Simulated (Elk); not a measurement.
# Electronic structure of magnetic NaVSe2

Aim: the bands and densities of states of NaVSe2 in the lowest state of several starts.

Program: Elk 11.2.3 (patched build). Level of theory: PBE; all-electron APW+lo, Dirac cores, scalar-relativistic bands. Results are calculated unless marked as measured.

### 1. Starting point

It takes space group R-3m (No. 166, trigonal). Conventional cell: a = 3.763 Å, b = 3.763 Å, c = 20.312 Å, α = 90.00°, β = 90.00°, γ = 120.00°. Na has 6 Se at 2.94 Å nearest. V has 6 Se at 2.59 Å nearest. Se has 3 V at 2.59 Å and 3 Na at 2.94 Å nearest. Farther neighbours and most contacts between anions are not listed.

As a file:

```cif
data_structure
_symmetry_space_group_name_H-M 'P 1'
_symmetry_Int_Tables_number 1
_cell_length_a 7.1106
_cell_length_b 7.1106
_cell_length_c 7.1106
_cell_angle_alpha 30.687
_cell_angle_beta 30.687
_cell_angle_gamma 30.687
_cell_volume 83.03
loop_
_atom_site_label
_atom_site_type_symbol
_atom_site_fract_x
_atom_site_fract_y
_atom_site_fract_z
_atom_site_occupancy
Na1 Na 0.50000 0.50000 0.50000 1
V2 V 0.00000 0.00000 0.00000 1
Se3 Se 0.26389 0.26389 0.26389 1
Se4 Se 0.73611 0.73611 0.73611 1
```

The cell comes from a database of computed structures and need not be the stable phase.

### 2. Ground-state run

Bands and densities of states are read from a converged potential, so the magnetic state comes first.

This is the lowest of the starts that converged (ferro +).

The last three numbers of an atom's line are a seed field in its sphere. It points against the wanted moment and shrinks by the factor reducebf each loop.

Input file elk.in:

```
tasks
  0
  33
  73

xctype
  20

rgkmax
  7.0

nempty
  8

swidth
  0.005

reducebf
  0.6

epsengy
  1e-05

maxscl
  100

lmaxi
  3

spinpol
  .true.

sppath
  './'

avec
  3.55557126258 2.05281002567 12.79447547608
  -3.55557126258 2.05281002567 12.79447547608
  0.00000000000 -4.10562005116 12.79447547608

atoms
  3
  'Na.in'
  1
  0.5000000000 0.5000000000 0.5000000000   0.000000 0.000000 0.000000
  'V.in'
  1
  0.0000000000 0.0000000000 0.0000000000   0.000000 0.000000 -0.300000
  'Se.in'
  2
  0.2638869000 0.2638869000 0.2638869000   0.000000 0.000000 0.000000
  0.7361131000 0.7361131000 0.7361131000   0.000000 0.000000 0.000000

ngridk
  6 6 6

plot3d
  0 0 0
  1 0 0
  0 1 0
  0 0 1
  36 36 36
```

Command:

```console
> OMP_NUM_THREADS=4 elk
```

Numbers of over 12 decimals in the logs are rounded to 6 here.

The program printed:

```text
Warning(init1): few empty states an atom for a second variation :    8.000000000
 they are its basis, with spin, DFT+U, afieldc (12 by default), in Hartree-Fock and RDMFT; 30 and more for pressures

--- INFO.OUT ---
┌─────────────────────────┐
│ Elk code version 11.2.3 │
└─────────────────────────┘

All units are atomic (Hartree, Bohr, etc.)

┌─────────────────────────────────────────────────┐
│ Ground-state run starting from atomic densities │
└─────────────────────────────────────────────────┘

Lattice vectors :
   3.555571263       2.052810026       12.79447548
  -3.555571263       2.052810026       12.79447548
   0.000000000      -4.105620051       12.79447548

Species : 1 (Na)
 parameters loaded from : Na.in
 name : sodium
 nuclear charge    :   -11.00000000
 electronic charge :    11.00000000
 atomic mass :    41907.78703
 muffin-tin radius :    2.200000000
 number of radial points in muffin-tin :    793
 inner part over the whole radius :   0.9883648912E-02
 number on inner part of muffin-tin    :    551
 approximate nuclear radius :   0.5574345702E-04
 number of mesh points to nuclear radius :    238
 atomic positions (lattice), magnetic fields (Cartesian) :
  1 :   0.00000000  0.00000000  0.00000000    0.00000000  0.00000000  0.00000000

Species : 2 (V)
 parameters loaded from : V.in
 name : vanadium
 nuclear charge    :   -23.00000000
 electronic charge :    23.00000000
 atomic mass :    92860.67382
 muffin-tin radius :    2.400000000
 number of radial points in muffin-tin :    993
 inner part over the whole radius :   0.9920165687E-02
 number on inner part of muffin-tin    :    699
 approximate nuclear radius :   0.6897515165E-04
 number of mesh points to nuclear radius :    327
 atomic positions (lattice), magnetic fields (Cartesian) :
  1 :   0.50000000  0.50000000  0.50000000    0.00000000  0.00000000 -0.30000000

Species : 3 (Se)
 parameters loaded from : Se.in
 name : selenium
 nuclear charge    :   -34.00000000
 electronic charge :    34.00000000
 atomic mass :    143935.2749
 muffin-tin radius :    2.400000000
 number of radial points in muffin-tin :    993
 inner part over the whole radius :   0.9976188588E-02
 number on inner part of muffin-tin    :    703
 approximate nuclear radius :   0.7785908700E-04
 number of mesh points to nuclear radius :    342
 atomic positions (lattice), magnetic fields (Cartesian) :
  1 :  -0.23611310 -0.23611310 -0.23611310    0.00000000  0.00000000  0.00000000
  2 :   0.23611310  0.23611310  0.23611310    0.00000000  0.00000000  0.00000000

Total number of atoms per unit cell :    4
Total muffin-tin volume :    218.3197455
 ratio of muffin-tin to unit cell volume :   0.3896378446

Spin treatment :
 spin-polarised
 global magnetic field (Cartesian) :    0.000000000       0.000000000       0.000000000
 collinear magnetisation in z-direction

Number of Bravais lattice symmetries :   12
Number of crystal symmetries         :   12
Crystal has inversion symmetry
Real symmetric eigensolver will be used

k-point grid :      6     6     6
k-point offset :    0.000000000       0.000000000       0.000000000
k-point set is reduced with full crystal symmetry group
Total number of k-points :       32

Muffin-tin radius times maximum |G+k| :    7.000000000
 using average radius
Maximum |G+k| for APW functions       :    2.978723404
Maximum (1/2)|G+k|²                   :    4.436396560
Maximum |G| for potential and density :    12.00000000
Constant for pseudocharge density :    7
 order of it for each species :   14  14  14
 order of it for pair densities of each species (exact exchange by exxq0 0: 14) :    8  10  10
Radial integration step length :    1

G-vector grid sizes :     54    54    54
Number of G-vectors :    16345

Maximum angular momentum used for
 APW functions            :    8
 outer part of muffin-tin :    6
 inner part of muffin-tin :    3

Number of empty states         :     32
Total number of valence states :    120
Total number of core states    :     48

Third-order local-orbitals added for an l without core states : T
Total number of local-orbitals :     69

Exchange-correlation functional :     20     0     0
 Perdew-Burke-Ernzerhof, Phys. Rev. Lett. 77, 3865 (1996)
 gradient requirement :    1
 generalised gradient approximation (GGA)

Smearing type :    3
 Fermi-Dirac
Smearing width :   0.5000000000E-02
Effective electronic temperature (K) :    1578.875124

Mixing type :    3
 Broyden mixing, J. Phys. A: Math. Gen. 17, L317 (1984)

Kohn-Sham potential initialised from atomic data

┌──────────────────────────────┐
│ Self-consistent loop started │
└──────────────────────────────┘

┌─────────────────┐
│ Loop number : 1 │
└─────────────────┘

Energies :
 Fermi                       :     0.74078228024257E-01
 sum of occupied eigenvalues :     -3464.0732222324
 electron kinetic            :      6097.8489842838
 core electron kinetic       :      5549.1017448668
 Coulomb                     :     -11834.969339600
 Coulomb potential           :     -9244.4941641925
 nuclear-nuclear             :     -722.47914495993
 electron-nuclear            :     -12996.757550202
 Hartree                     :      1884.2673555624
 Madelung                    :     -7212.7222575037
 xc potential                :     -317.35192986892
 xc effective B-field        :    -0.77741489669773E-01
 external B-field            :      0.000000
 exchange                    :     -231.21125492589
 correlation                 :     -4.754534
 electron entropic           :    -0.66908021051053E-02
 total energy                :     -5973.0928346303
 (external B-field energy excluded from total)

Density of states at Fermi energy :    88.72936874
 (states/Hartree/unit cell)

Estimated indirect band gap :   0.5094381909E-03
 from k-point 24 to k-point 11
Estimated direct band gap   :   0.2906897771E-02
 at k-point 2

Charges :
 core                        :    48.00000000
 valence                     :    54.00000000
 interstitial                :    5.329440808
 muffin-tins (core leakage)
  species : 1 (Na)
   atom 1                    :    10.03128776     ( -0.9715865801E-07)
  species : 2 (V)
   atom 1                    :    21.43029605     ( -0.2221817397E-06)
  species : 3 (Se)
   atom 1                    :    32.60448769     (  0.5880301378E-04)
   atom 2                    :    32.60448769     (  0.5880301378E-04)
 total in muffin-tins        :    96.67055919
 total calculated charge     :    101.9988346
 total charge                :    102.0000000
 error                       :   0.1165402446E-02

Moments :
 interstitial                :   0.1912635315
 muffin-tins
  species : 1 (Na)
   atom 1                    :  -0.1052872795E-02
  species : 2 (V)
   atom 1                    :    1.916549402
  species : 3 (Se)
   atom 1                    :  -0.5863471357E-01
   atom 2                    :  -0.5863471357E-01
 total in muffin-tins        :    1.798227102
 total moment                :    1.989490633

[... earlier loops left out ...]

┌──────────────────┐
│ Loop number : 18 │
└──────────────────┘

Energies :
 Fermi                       :     0.177982
 sum of occupied eigenvalues :     -3453.1641712098
 electron kinetic            :      6098.4945479422
 core electron kinetic       :      5548.6164241571
 Coulomb                     :     -11834.850778878
 Coulomb potential           :     -9244.9403450434
 nuclear-nuclear             :     -722.47914495993
 electron-nuclear            :     -12995.990080092
 Hartree                     :      1883.6184461737
 Madelung                    :     -7212.3806063564
 xc potential                :     -306.63563599538
 xc effective B-field        :    -0.82737542158988E-01
 external B-field            :      0.000000
 exchange                    :     -231.23851576216
 correlation                 :     -4.752478
 electron entropic           :    -0.66572334558893E-02
 total energy                :     -5972.3538815576
 (external B-field energy excluded from total)

Density of states at Fermi energy :    89.42837247
 (states/Hartree/unit cell)

Estimated indirect band gap :   0.1321857938E-03
 from k-point 6 to k-point 12
Estimated direct band gap   :   0.1474191174E-02
 at k-point 5

Charges :
 core                        :    48.00000000
 valence                     :    54.00000000
 interstitial                :    5.334666630
 muffin-tins (core leakage)
  species : 1 (Na)
   atom 1                    :    10.05422164     ( -0.9715866112E-07)
  species : 2 (V)
   atom 1                    :    21.42652977     ( -0.2221836617E-06)
  species : 3 (Se)
   atom 1                    :    32.59229098     (  0.5859690505E-04)
   atom 2                    :    32.59229098     (  0.5859690505E-04)
 total in muffin-tins        :    96.66533337
 total calculated charge     :    101.9988440
 total charge                :    102.0000000
 error                       :   0.1156008971E-02

Moments :
 interstitial                :   0.2222878410
 muffin-tins
  species : 1 (Na)
   atom 1                    :  -0.1009978232E-02
  species : 2 (V)
   atom 1                    :    1.930203722
  species : 3 (Se)
   atom 1                    :  -0.7514903723E-01
   atom 2                    :  -0.7514903723E-01
 total in muffin-tins        :    1.778895670
 total moment                :    2.001183511

┌──────────────────────────────┐
│ Self-consistent loop stopped │
└──────────────────────────────┘

Wrote STATE.OUT
```

Wall time 2 min (4 threads of Arm Neoverse V1, shared host); peak memory 0.45 GiB.

Spin moment in the muffin-tin sphere by atom:

```tsv
atom	spin moment in the muffin-tin sphere (μB)
Na1	0.00
V2	1.93
Se3	-0.08
Se4	-0.08
```

This step gave:

```yaml
density_of_states_at_the_fermi_level: 3.286 states/eV/cell
moment_between_the_spheres: 0.2223 μB
magnetization: 2.001 μB
final_state: ferromagnetic
```

### 3. Bands and density of states

The potential is kept. Point names follow a standard table for this cell's lattice and can differ from other conventions. The density of states is interpolated from the levels on the mesh (so its value at the Fermi level can differ from the smeared one of the ground-state run), and the bands are solved anew along a path of special points.

elk.in: that of step 2 with these lines changed.

```diff
@@ -1,5 +1,5 @@
 tasks
-  0
-  33
-  73
+  10
+  20
+  15
 
@@ -47,3 +47,3 @@
   1
-  0.0000000000 0.0000000000 0.0000000000   0.000000 0.000000 -0.300000
+  0.0000000000 0.0000000000 0.0000000000   0.000000 0.000000 -0.000300
   'Se.in'
@@ -56,7 +56,14 @@
 
-plot3d
-  0 0 0
-  1 0 0
-  0 1 0
-  0 0 1
-  36 36 36
+wplot
+  300 60 1
+  -0.35000 0.25000
+
+plot1d
+  7 84
+  0.00000000 0.00000000 0.00000000
+  0.50000000 0.50000000 0.50000000
+  0.81617159 0.18382841 0.50000000
+  0.50000000 -0.18382841 0.18382841
+  0.50000000 0.00000000 0.00000000
+  0.00000000 0.00000000 0.00000000
+  0.34191420 -0.34191420 0.00000000
```

Command:

```console
> OMP_NUM_THREADS=4 elk
```

The program printed:

```text
┌─────────────────────────────────┐
│ Elk code version 11.2.3 started │
└─────────────────────────────────┘

Info(readinput): the functional depends on the density's gradient
 muffin-tin radial points multiplied by    2.00000
 (not where nrmtscf is given)

┌───────────────────┐
│ Current task : 10 │
└───────────────────┘

Info(findsymcrys): atomic basis shift (lattice) :
  0.5000000000      0.5000000000      0.5000000000
See GEOMETRY.OUT for new atomic positions

Info(writedos):
 Total density of states written to TDOS.OUT

 Partial density of states written to PDOS_Sss_Aaaaa.OUT
 for all species and atoms

 Spin-quantisation axis :    0.000000000       0.000000000       1.000000000

 Eigenvalues of a random matrix symmetrised with the site
 symmetries in the Yₗₘ basis written to ELMIREP.OUT for all
 species and atoms. Degenerate eigenvalues correspond to
 irreducible representations of each site symmetry group

 Interstitial density of states written to IDOS.OUT

 Fermi energy is at zero in plots

 DOS units are states/Hartree/unit cell

┌───────────────────┐
│ Current task : 20 │
└───────────────────┘

Info(bandstr):
 Band structure plot written to BAND.OUT

 Fermi energy is at zero in plot

 Vertex location lines written to BANDLINES.OUT

┌───────────────────┐
│ Current task : 15 │
└───────────────────┘

Warning(init1): few empty states an atom for a second variation :    8.000000000
 they are its basis, with spin, DFT+U, afieldc (12 by default), in Hartree-Fock and RDMFT; 30 and more for pressures

Info(writelsj):
 muffin-tin L, S and J expectation values written to LSJ.OUT

┌──────────────────┐
│ Elk code stopped │
└──────────────────┘
```

Elapsed: 34 s, on 4 threads; peak memory 0.46 GiB; 2.1 min of CPU time.

The electronic bands at the labelled points (eV, zero at the Fermi level; # counts the bands kept):

```tsv
point	up #6	up #7	up #8	up #9	down #4	down #5	down #6	down #7
Γ	-0.69	-0.45	-0.45	-0.39	-1.09	-0.51	-0.51	1.19
0.56 of the way	-0.69	-0.50	-0.50	-0.17	-2.04	-0.56	-0.56	1.19
T	-0.69	-0.54	-0.54	-0.12	-2.51	-0.60	-0.60	1.19
0.47 of the way	-1.60	-0.52	-0.09	0.27	-2.58	-1.90	-1.55	1.40
H2	-2.54	-0.48	0.01	0.01	-3.03	-2.46	-2.36	1.49
halfway	-2.58	-0.48	0.00	0.02	-3.03	-2.47	-2.40	1.51
H0	-2.54	-0.48	0.01	0.01	-3.03	-2.46	-2.36	1.49
0.55 of the way	-2.68	-0.46	-0.09	0.00	-2.73	-2.59	-2.48	1.36
L	-2.03	-0.75	-0.19	-0.04	-2.61	-2.46	-2.00	0.92
halfway	-1.33	-0.66	0.07	0.09	-2.49	-1.44	-1.28	1.10
Γ	-0.69	-0.45	-0.45	-0.39	-1.09	-0.51	-0.51	1.19
halfway	-1.51	-0.53	0.02	0.17	-2.69	-1.95	-1.43	1.41
S0	-2.58	-0.48	0.00	0.02	-3.03	-2.47	-2.40	1.51
```

The density of states has structure finer than the step of the table below, so its rows give means over 0.5 eV, whole bins alone (the curve runs from -9.52 to 6.75 eV). Peaks (eV: height): up -2.94: 3.39, -0.54: 4.78, -0.05: 7.00, 2.01: 3.47; down -2.56: 3.38, 1.20: 3.48, 1.96: 5.29, 2.88: 4.42; Na1 p up 2.01: 0.0248, 5.06: 0.04, 5.50: 0.04, 6.42: 0.0319; Na1 p down 2.83: 0.0314, 5.22: 0.0374, 5.77: 0.0427, 6.69: 0.044; V2 d up -0.54: 3.44, -0.05: 5.33, 1.52: 1.91, 2.01: 2.05.

Table of density of states by energy, zero at the Fermi level; means over each step; 7 of 8 lines; values in states/eV/cell:

```tsv
energy (eV)	up	down	Na1 p up	Na1 p down	V2 d up	V2 d down	Se3 p up
-6.0	0	0	0	0	0	0	0
-5.5	0.00946	2.6e-5	1.4e-5	0	5.8e-4	0	0.00185
-5.0	1.14	0.259	0.00346	6.3e-4	0.0732	0.00937	0.228
-4.5	1.77	1.88	0.00823	0.00796	0.119	0.0708	0.373
-4.0	0.901	1.42	0.00391	0.00718	0.101	0.0642	0.192
-3.5	1.36	0.864	0.00797	0.00568	0.229	0.0774	0.285
-3.0	2.32	1.63	0.00811	0.00979	0.568	0.181	0.501
-2.5	1.92	2.59	0.00684	0.0100	0.333	0.385	0.452
-2.0	1.63	2.07	0.00690	0.00935	0.210	0.168	0.417
-1.5	0.757	0.884	0.00274	0.00339	0.158	0.0525	0.177
-1.0	0.238	0.385	5.6e-4	0.00112	0.0984	0.0168	0.0381
-0.5	1.98	0.0114	0.00138	1.8e-5	1.42	1.8e-4	0.0806
0.0	3.90	0	0.00390	0	2.92	0	0.214
0.5	0.0641	0.00192	1.4e-4	0	0.0451	0.00119	0.00494
1.0	2.1e-4	1.33	0	5.6e-4	1.3e-4	0.907	5.3e-6
1.5	1.77	1.65	0.0103	0.00128	1.06	1.21	0.111
2.0	2.15	3.08	0.0149	0.00468	1.26	2.42	0.227
2.5	0.0796	2.02	2.2e-4	0.0113	0.0426	1.36	0.0116
3.0	3.8e-4	1.92	0	0.0129	0	1.28	0
3.5	0.0194	0.00394	1.0e-4	4.9e-6	3.9e-4	8.3e-4	7.2e-4
4.0	0.331	0.105	0.00383	9.4e-4	0.0105	0.00618	0.0126
4.5	1.09	0.684	0.0234	0.0118	0.0439	0.0482	0.0517
5.0	1.18	1.29	0.0357	0.0336	0.0449	0.0950	0.0546
5.5	1.18	1.05	0.0328	0.0350	0.0335	0.0544	0.0457
6.0	0.828	0.885	0.0124	0.0232	0.0564	0.0368	0.0375
```

### 4. What came out

```yaml
state: ferromagnetic
largest_moment: 1.93 μB
```

**Reading.** Right at the Fermi level (the table gives means over its steps) the density of states is 6.2 states/eV a cell for spin up and 0 for spin down: one channel has a gap there. Within the window shown, the centres of the V2 d states of the two spins lie 1.7 eV apart, a rough measure of the splitting of the spins. The state is the lowest of the starts that converged. These are Kohn–Sham levels without spin–orbit coupling. With a GGA and lmaxo under 10 this build's totals carry angular errors that reach some ten meV an atom in oxides, so smaller differences are in doubt.

[Logs and program files are shortened in this print: banners, set-up blocks, solver, clock and traceback lines can be left out without a mark of their own.]

[Logs are printed without paths, hosts, clocks, repeated set-up lines and the standing remarks that a program may print on its own settings, such as how far it seeks lower states.]

[Hosts, paths, dates, database ids (printed as entryN), source tags and the programs' standing remarks are cut or masked in the printed files.]

[Where a cell is said to come from a database of computed structures, the database is the Materials Project.]
